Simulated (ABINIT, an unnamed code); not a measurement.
# How the form of the self-energy moves the gap of AlN (F-43m), part 2 of 2

Wanted: the gap of AlN (F-43m) under several approximations, with cost.

ABINIT 10.8.3.22 (patched build); PBE and many-body steps on it, plane waves. Known limits of the many-body steps: not at the basis limit.

So far. Step 5 (G0W0, Hybertsen-Louie plasmon pole): Against G0W0 in ABINIT (6×6×6 mesh, 29 bands, screening to 141.5 eV, Godby-Needs plasmon pole), the gap moves by +0.052 eV. Step 6 (G0W0, Engel-Farid plasmon pole): Against G0W0 in ABINIT (6×6×6 mesh, 29 bands, screening to 141.5 eV, Godby-Needs plasmon pole), the gap moves by +0.000 eV.

## (7) One-shot COHSEX

This step: one-shot COHSEX on PBE, plane waves, norm-conserving pseudopotentials.

Input file run.abi:

```
acell 3*1.0 Angstrom
rprim 
  -0.000000000000 2.183993559600 2.183993559600
  2.183993559600 -0.000000000000 2.183993559600
  2.183993559600 2.183993559600 -0.000000000000
ntypat 2
znucl 13 7
natom 2
typat 1 2
xred 
  0.000000000000 0.000000000000 0.000000000000
  0.750000000000 0.750000000000 0.750000000000
pp_dirpath "pseudos"
pseudos "Al.upf, N.upf"
ecut 36
ngkpt 6 6 6
nshiftk 1
shiftk 0 0 0
kptopt 1
chksymbreak 0
istwfk *1
occopt 1
irdwfk 1
optdriver 4
nband 29
gwcalctyp 7
ecutsigx 36
symsigma 1
nkptgw 2
kptgw 
  0.0000000000 0.0000000000 0.0000000000
  0.5000000000 0.5000000000 0.0000000000
bdgw 
  2 8
  3 6
ecuteps 5.2
irdscr 1
indata_prefix "in"
outdata_prefix "out"
tmpdata_prefix "tmp"
```

Command:

```
> abinit run.abi > log
```

Numbers of over 12 decimals in the logs are rounded to 6 here.

The program printed:

```text
.Version 10.8.3.22 of ABINIT. v10.8.2 released Aug 2026.

 Symmetries : space group F-4 3 m (#216); Bravais cF (face-center cubic)
[... echo of the input left out ...]
== DATASET  1 ==================================================================
-   mpi_nproc: 1, omp_nthreads: -1 (-1 if OMP is not activated)

--- !DatasetInfo
iteration_state: {dtset: 1, }
dimensions: {natom: 2, nkpt: 16, mband: 29, nsppol: 1, nspinor: 1, nspden: 1, mpw: 1464, }
cutoff_energies: {ecut:  36.0, pawecutdg:  -1.0, }
[...]
Band     E0 <VxcDFT>   SigX SigC(E0)      Z dSigC/dE  Sig(E)    E-E0       E
[...]
5   8.483  -9.206  -5.016  -5.007   1.000   0.000 -10.023  -0.818   7.666
        6  13.810  -9.461  -4.383  -5.650   1.000   0.000 -10.033  -0.572  13.238

== END DATASET(S) ==============================================================
================================================================================

 -outvars: echo values of variables after computation  --------
           etotal      0.0000000000E+00
            nband          29
             nkpt          16
          spgroup         216
 [... the other variables as echoed above ...]

 Calculation completed.
```

This step gave:

```yaml
quasiparticle_gap_on_the_points_computed: 5.427 eV
starting_gap_on_the_mesh: 3.325 eV
k_of_the_valence_top: 0, 0, 0
k_of_the_conduction_bottom: 0.5, 0.5, 0
least_direct_quasiparticle_gap_on_the_computed_points: 6.666 eV
```

Against G0W0 in ABINIT (6×6×6 mesh, 29 bands, screening to 141.5 eV, Godby-Needs plasmon pole), the gap moves by +1.152 eV.

## (8) Screening, 6×6×6 mesh, 29 bands, screening to 141.5 eV

This step: RPA screening on PBE, plane waves, norm-conserving pseudopotentials.

Edit run.abi of step 7 so:

```diff
@@ -23,16 +23,14 @@
 irdwfk 1
-optdriver 4
+optdriver 3
 nband 29
-gwcalctyp 7
-ecutsigx 36
-symsigma 1
-nkptgw 2
-kptgw 
-  0.0000000000 0.0000000000 0.0000000000
-  0.5000000000 0.5000000000 0.0000000000
-bdgw 
-  2 8
-  3 6
 ecuteps 5.2
-irdscr 1
+inclvkb 2
+awtr 1
+symchi 1
+gwcalctyp 2
+nfreqre 16
+freqremax 40 eV
+nfreqim 8
+spmeth 1
+nomegasf 120
 indata_prefix "in"
```

Command:

```
> abinit run.abi > log
```

The program printed:

```text
.Version 10.8.3.22 of ABINIT. v10.8.2 released Aug 2026.

 Symmetries : space group F-4 3 m (#216); Bravais cF (face-center cubic)
[... echo of the input left out ...]
== DATASET  1 ==================================================================
-   mpi_nproc: 1, omp_nthreads: -1 (-1 if OMP is not activated)

--- !DatasetInfo
iteration_state: {dtset: 1, }
dimensions: {natom: 2, nkpt: 16, mband: 29, nsppol: 1, nspinor: 1, nspden: 1, mpw: 1464, }
cutoff_energies: {ecut:  36.0, pawecutdg:  -1.0, }
electrons: {nelect:   8.00000000E+00, charge:   0.00000000E+00, occopt:   1.00000000E+00, tsmear:   1.00000000E-02, }

 SCREENING: Calculation of the susceptibility and dielectric matrices

 Based on a program developped by R.W. Godby, V. Olevano, G. Onida, and L. Reining.
 Incorporated in ABINIT by V. Olevano, G.-M. Rignanese, and M. Torrent.
.Using double precision arithmetic ; gwpc =  8

[... cell and pseudopotentials left out ...]
--------------------------------------------------------------------------------

 ==== K-mesh for the wavefunctions ====
 Number of points in the irreducible wedge :    16
[... list of points left out ...]
 Together with 24 symmetry operations and time-reversal symmetry
 yields   216 points in the full Brillouin Zone.

 ==== Q-mesh for the screening function ====
 Number of points in the irreducible wedge :    16
[... list of points left out ...]
 Together with 24 symmetry operations and time-reversal symmetry
 yields   216 points in the full Brillouin Zone.

 setmesh: FFT mesh size selected  =    24x   24x   24
          total number of points  =        13824

 vcoul_init : cutoff-mode = AUXILIARY_FUNCTION
 q-points for optical limit:   1
     1)      0.000010    0.000020    0.000030

- screening: taking advantage of time-reversal symmetry
- Maximum band index for partially occupied states nbvw = 4
- Remaining bands to be divided among processors   nbcw = 25
- Number of bands treated by each node ~25

 Number of electrons calculated from density =    8.0000; Expected =    8.0000
 average of density, n =  0.056900
 r_s =    1.6129
 omega_plasma =   23.0097 [eV]

 calculating chi0 at frequencies [eV] :
  1    0.000000E+00    0.000000E+00
  2    2.666667E+00    0.000000E+00
  3    5.333333E+00    0.000000E+00
[...]
23    0.000000E+00    5.860161E+01
 24    0.000000E+00    8.251170E+01

--------------------------------------------------------------------------------
  q-point number  1        q = ( 0.000000, 0.000000, 0.000000) [r.l.u.]
--------------------------------------------------------------------------------
[... chi0 elements left out ...]
  [... further frequencies ...]

 No. of calculated frequencies >  15, stop printing
 For q-point:  0.000010 0.000020 0.000030
  dielectric constant =   4.3753
  dielectric constant without local fields =   4.8009

  Average fulfillment of the sum rule on Im[epsilon] for q-point    1 :     55.30  [%]
[... wings left out ...]
  q-point number  2        q = ( 0.166667, 0.000000, 0.000000) [r.l.u.]
--------------------------------------------------------------------------------
[... chi0 elements left out ...]
  [... further frequencies ...]

 No. of calculated frequencies >  15, stop printing
  Average fulfillment of the sum rule on Im[epsilon] for q-point    2 :     82.16  [%]

 [... 14 further q-points ...]
```

Numbers from this step:

| Item | Value |
| --- | --- |
| ε∞ with local fields, on this mesh, along the program's q direction | 4.375 |
| the same without local fields | 4.801 |
| plasma frequency | 23.01 eV |
| plane waves in the screening matrix | 65 |

## (9) G0W0, contour deformation

This step: G0W0 on PBE, plane waves, norm-conserving pseudopotentials.

Edit run.abi of step 8 so:

```diff
@@ -23,14 +23,16 @@
 irdwfk 1
-optdriver 3
+optdriver 4
 nband 29
+gwcalctyp 2
+ecutsigx 36
+symsigma 1
+nkptgw 2
+kptgw 
+  0.0000000000 0.0000000000 0.0000000000
+  0.5000000000 0.5000000000 0.0000000000
+bdgw 
+  2 8
+  3 6
 ecuteps 5.2
-inclvkb 2
-awtr 1
-symchi 1
-gwcalctyp 2
-nfreqre 16
-freqremax 40 eV
-nfreqim 8
-spmeth 1
-nomegasf 120
+irdscr 1
 indata_prefix "in"
```

Command:

```
> abinit run.abi > log
```

The program printed:

```text
.Version 10.8.3.22 of ABINIT. v10.8.2 released Aug 2026.

 Symmetries : space group F-4 3 m (#216); Bravais cF (face-center cubic)
[... echo of the input left out ...]
== DATASET  1 ==================================================================
-   mpi_nproc: 1, omp_nthreads: -1 (-1 if OMP is not activated)

--- !DatasetInfo
iteration_state: {dtset: 1, }
dimensions: {natom: 2, nkpt: 16, mband: 29, nsppol: 1, nspinor: 1, nspden: 1, mpw: 1464, }
cutoff_energies: {ecut:  36.0, pawecutdg:  -1.0, }
[...]
Band     E0 <VxcDFT>   SigX SigC(E0)      Z dSigC/dE  Sig(E)    E-E0       E
[...]
6  13.810  -9.461  -4.383  -4.043   0.831  -0.204  -8.601   0.860  14.670
        6   0.000   0.000   0.000  -0.001   0.000   0.000  -0.000  -0.000  -0.000

== END DATASET(S) ==============================================================
================================================================================

 -outvars: echo values of variables after computation  --------
           etotal      0.0000000000E+00
            nband          29
             nkpt          16
          spgroup         216
 [... the other variables as echoed above ...]

 Calculation completed.
```

This step gave:

| Property | Result |
| --- | --- |
| G0W0 gap on the points computed | 4.316 eV |
| starting gap on the mesh | 3.325 eV |
| k of the valence top | 0, 0, 0 |
| k of the conduction bottom | 0.5, 0.5, 0 |
| least direct G0W0 gap on the computed points | 5.482 eV |

Against G0W0 in ABINIT (6×6×6 mesh, 29 bands, screening to 141.5 eV, Godby-Needs plasmon pole), the gap moves by +0.041 eV.

## (10) The runs together

```
                               run   mesh  bands  screening cutoff (eV)  DFT gap (eV)  gap on the mesh (eV)  direct (eV)  ε∞ used
    G0W0, Godby-Needs plasmon pole  6×6×6     29                  141.5         3.325                 4.275        5.441     4.37
G0W0, Hybertsen-Louie plasmon pole  6×6×6     29                  141.5         3.325                 4.327        5.440     4.37
    G0W0, Engel-Farid plasmon pole  6×6×6     29                  141.5         3.325                 4.275        5.472     4.37
                   one-shot COHSEX  6×6×6     29                  141.5         3.325                 5.427        6.666     4.37
         G0W0, contour deformation  6×6×6     29                  141.5         3.325                 4.316        5.482     4.38
```

## (11) Outcome

* G0W0, Godby-Needs plasmon pole: 4.275 eV
* G0W0, Hybertsen-Louie plasmon pole: 4.327 eV
* G0W0, Engel-Farid plasmon pole: 4.275 eV
* one-shot COHSEX: 5.427 eV
* G0W0, contour deformation: 4.316 eV
* known limits: not at the basis limit

In words: G0W0, Hybertsen-Louie plasmon pole: +0.052 eV against G0W0, Godby-Needs plasmon pole. G0W0, Engel-Farid plasmon pole: no change against G0W0, Godby-Needs plasmon pole. One-shot COHSEX: +1.152 eV against G0W0, Godby-Needs plasmon pole. G0W0, contour deformation: +0.041 eV against G0W0, Godby-Needs plasmon pole. Static COHSEX lies above G0W0: it lacks the factor Z and overstates the Coulomb hole of the filled states. Bands and cutoff are finite, so the gap is not at the basis limit. The miss can reach some tenths of an eV and take either sign; the mesh is an error of its own. In the G0W0 runs levels were corrected at 2 k points alone, so a gap called «on the mesh» is the least over those, and an edge elsewhere would be missed.

[Paths, hosts, dates, memory and timing lines, banners, echoed tables and standing remarks are left out of the program output.]

[Logs are printed without paths, hosts, clocks, repeated set-up lines and the standing remarks that a program may print on its own settings, such as how far it seeks lower states.]

[Runs of the session that timed out or met a known fault of the program may be left out.]

[Hosts, paths, dates, database ids (printed as entryN), source tags and the programs' standing remarks are cut or masked in the printed files.]

[G0W0 gaps are taken among the corrected bands and points alone; a level outside them can change the order at an edge.]

[Where the unnamed code stands beside ABINIT at settings called matched, ABINIT's density can come from a denser mesh and the files from another edition; pairs whose starting gaps differed by over 0.03 eV were left out, so agreement reads better than it is.]
